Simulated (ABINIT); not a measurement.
# KBr (Pm-3m): G0W0 in ABINIT against the bands in the self-energy, part 2 of 2

Aim: move the bands in the self-energy of a G0W0 run on KBr (Pm-3m) over a wide range.

ABINIT 10.8.3; LDA and many-body steps on it, plane waves. Known limits of the many-body steps: not at the basis limit; no spin-orbit coupling; coarse k mesh.

So far. Step 2 (Screening, 2×2×2 mesh, 115 bands, screening to 176.9 eV): Local fields lower ε∞ by 15 %. On a Γ-centred mesh this coarse the value itself is usually too large, while a short band sum pulls it down.

## Step 5: 35 bands

Level of this step: G0W0 on LDA, plane waves, norm-conserving pseudopotentials (ABINIT).

The self-energy is evaluated for the states that the input lists, and the levels follow from it, in one-shot runs by the linearised quasiparticle equation.

run.abi reads:

```
acell 3*1.0 Angstrom
rprim 
  4.043499000000 0.000000000000 0.000000000000
  0.000000000000 4.043499000000 0.000000000000
  0.000000000000 0.000000000000 4.043499000000
ntypat 2
znucl 19 35
natom 2
typat 1 2
xred 
  0.000000000000 0.000000000000 0.000000000000
  0.500000000000 0.500000000000 0.500000000000
pp_dirpath "pseudos"
pseudos "K.upf, Br.upf"
ecut 32
ngkpt 2 2 2
nshiftk 1
shiftk 0 0 0
kptopt 1
chksymbreak 0
istwfk *1
occopt 1
irdwfk 1
optdriver 4
nband 35
gwcalctyp 0
ecutsigx 32
symsigma 1
nkptgw 2
kptgw 
  0.5000000000 0.5000000000 0.0000000000
  0.0000000000 0.0000000000 0.0000000000
bdgw 
  6 10
  6 11
ecuteps 6.5
irdscr 1
ppmodel 1
indata_prefix "in"
outdata_prefix "out"
tmpdata_prefix "tmp"
```

The run is started by

```bash
$ OMP_NUM_THREADS=1 mpirun -n 4 abinit run.abi > log
```

The program printed:

```text
.Version 10.8.3 of ABINIT. v10.8.2 released Aug 2026.

 Symmetries : space group Pm -3 m (#221); Bravais cP (primitive cubic)
[... echo of the input left out ...]
== DATASET  1 ==================================================================
-   mpi_nproc: 4, omp_nthreads: 1 (-1 if OMP is not activated)

--- !DatasetInfo
iteration_state: {dtset: 1, }
dimensions: {natom: 2, nkpt: 4, mband: 35, nsppol: 1, nspinor: 1, nspden: 1, mpw: 3900, }
cutoff_energies: {ecut:  32.0, pawecutdg:  -1.0, }
[...]
Band     E0 <VxcDFT>   SigX SigC(E0)      Z dSigC/dE  Sig(E)    E-E0       E
[...]
10   6.528  -8.328  -3.363  -2.930   0.846  -0.181  -6.605   1.723   8.250
       11   6.528  -8.328  -3.363  -2.930   0.846  -0.181  -6.605   1.723   8.250

== END DATASET(S) ==============================================================
================================================================================

 -outvars: echo values of variables after computation  --------
           etotal      0.0000000000E+00
            nband          35
             nkpt           4
          spgroup         221
 [... the other variables as echoed above ...]

 Calculation completed.
```

Wall time 4.7 s (4 MPI ranks of Arm Neoverse V2, shared host); peak memory 0.57 GiB; 18 s of CPU time.

Numbers from this step:

- G0W0 gap on the points computed: 5.645 eV
- starting gap on the mesh: 3.473 eV
- k of the valence top: 0.5, 0.5, 0
- k of the conduction bottom: 0, 0, 0
- least direct G0W0 gap on the computed points: 5.951 eV

The gap on the mesh goes from 3.47 eV to 5.64 eV, a correction of +2.17 eV.

## Step 6: 70 bands

run.abi, as its differences from that of step 5:

```diff
@@ -24,3 +24,3 @@
 optdriver 4
-nband 35
+nband 70
 gwcalctyp 0
```

The program printed:

```text
.Version 10.8.3 of ABINIT. v10.8.2 released Aug 2026.

 Symmetries : space group Pm -3 m (#221); Bravais cP (primitive cubic)
[... echo of the input left out ...]
== DATASET  1 ==================================================================
-   mpi_nproc: 4, omp_nthreads: 1 (-1 if OMP is not activated)

--- !DatasetInfo
iteration_state: {dtset: 1, }
dimensions: {natom: 2, nkpt: 4, mband: 70, nsppol: 1, nspinor: 1, nspden: 1, mpw: 3900, }
cutoff_energies: {ecut:  32.0, pawecutdg:  -1.0, }
[...]
Band     E0 <VxcDFT>   SigX SigC(E0)      Z dSigC/dE  Sig(E)    E-E0       E
[...]
10   6.528  -8.328  -3.363  -3.204   0.843  -0.186  -6.843   1.485   8.013
       11   6.528  -8.328  -3.363  -3.204   0.843  -0.186  -6.843   1.485   8.013

== END DATASET(S) ==============================================================
================================================================================

 -outvars: echo values of variables after computation  --------
           etotal      0.0000000000E+00
            nband          70
             nkpt           4
          spgroup         221
 [... the other variables as echoed above ...]

 Calculation completed.
```

Wall time 7.1 s (4 MPI ranks); peak memory 0.64 GiB.

This step gave:

```
G0W0 gap on the points computed              : 5.832 eV
starting gap on the mesh                     : 3.473 eV
k of the valence top                         : 0.5, 0.5, 0
k of the conduction bottom                   : 0, 0, 0
least direct G0W0 gap on the computed points : 6.123 eV
```

Against the run before, the gap moves by +0.187 eV.

## Step 7: 115 bands

run.abi, as its differences from that of step 6:

```diff
@@ -24,3 +24,3 @@
 optdriver 4
-nband 70
+nband 115
 gwcalctyp 0
```

The program printed:

```text
.Version 10.8.3 of ABINIT. v10.8.2 released Aug 2026.

 Symmetries : space group Pm -3 m (#221); Bravais cP (primitive cubic)
[... echo of the input left out ...]
== DATASET  1 ==================================================================
-   mpi_nproc: 4, omp_nthreads: 1 (-1 if OMP is not activated)

--- !DatasetInfo
iteration_state: {dtset: 1, }
dimensions: {natom: 2, nkpt: 4, mband: 115, nsppol: 1, nspinor: 1, nspden: 1, mpw: 3900, }
cutoff_energies: {ecut:  32.0, pawecutdg:  -1.0, }
[...]
Band     E0 <VxcDFT>   SigX SigC(E0)      Z dSigC/dE  Sig(E)    E-E0       E
[...]
10   6.528  -8.328  -3.363  -3.299   0.842  -0.187  -6.925   1.403   7.931
       11   6.528  -8.328  -3.363  -3.299   0.842  -0.187  -6.925   1.403   7.931

== END DATASET(S) ==============================================================
================================================================================

 -outvars: echo values of variables after computation  --------
           etotal      0.0000000000E+00
            nband         115
             nkpt           4
          spgroup         221
 [... the other variables as echoed above ...]

 Calculation completed.
```

Elapsed: 10 s, on 4 MPI ranks; peak memory 0.72 GiB.

This step gave:

```yaml
g0w0_gap_on_the_points_computed: 5.911 eV
starting_gap_on_the_mesh: 3.473 eV
k_of_the_valence_top: 0.5, 0.5, 0
k_of_the_conduction_bottom: 0, 0, 0
least_direct_g0w0_gap_on_the_computed_points: 6.195 eV
```

Against the run before, the gap moves by +0.079 eV.

## Step 8: Side by side

Times are wall times on 4 MPI ranks of Arm Neoverse V2, shared host, good to a factor of about two. A run's time includes the screening step that it read.

| run | mesh | bands | screening cutoff (eV) | DFT gap (eV) | gap on the mesh (eV) | direct (eV) | ε∞ used | time |
| --- | --- | --- | --- | --- | --- | --- | --- | --- |
| 16 bands | 2×2×2 | 16 | 176.9 | 3.473 | 5.373 | 5.699 | 3.77 | 8.3 s |
| 17 bands | 2×2×2 | 17 | 176.9 | 3.473 | 5.377 | 5.722 | 3.77 | 8.6 s |
| 35 bands | 2×2×2 | 35 | 176.9 | 3.473 | 5.645 | 5.951 | 3.77 | 9.7 s |
| 70 bands | 2×2×2 | 70 | 176.9 | 3.473 | 5.832 | 6.123 | 3.77 | 12 s |
| 115 bands | 2×2×2 | 115 | 176.9 | 3.473 | 5.911 | 6.195 | 3.77 | 15 s |

## Step 9: Outcome

| Property | Result |
| --- | --- |
| 16 bands | 5.373 eV |
| 17 bands | 5.377 eV |
| 35 bands | 5.645 eV |
| 70 bands | 5.832 eV |
| 115 bands | 5.911 eV |
| known limits | not at the basis limit; no spin-orbit coupling; coarse k mesh |

The setting moved: bands in the self-energy. From 16 bands to 115 bands the gap moves by +0.54 eV. The last step still moves it by +0.079 eV. Bands and screening cutoff are coupled, so a series along one setting does not show full convergence. Bands and cutoff are finite, so the gap is not at the basis limit. The miss can reach some tenths of an eV and take either sign; the mesh is an error of its own. In the G0W0 runs levels were corrected at 2 k points alone, so a gap called «on the mesh» is the least over those, and an edge elsewhere would be missed. The 2×2×2 mesh is coarse for this cell, which bears on the long-range parts of exchange and screening. The many-body steps are scalar-relativistic: spin-orbit coupling is not in them.

[Paths, hosts, dates, memory and timing lines, banners, echoed tables and standing remarks are left out of the program output.]

[Logs are printed without paths, hosts, clocks, repeated set-up lines and the standing remarks that a program may print on its own settings, such as how far it seeks lower states.]

[Runs of the session that timed out or met a known fault of the program may be left out.]

[Hosts, paths, dates, database ids (printed as entryN), source tags and the programs' standing remarks are cut or masked in the printed files.]

[G0W0 gaps are taken among the corrected bands and points alone; a level outside them can change the order at an edge.]

[Where the unnamed code stands beside ABINIT at settings called matched, ABINIT's density can come from a denser mesh and the files from another edition; pairs whose starting gaps differed by over 0.03 eV were left out, so agreement reads better than it is.]
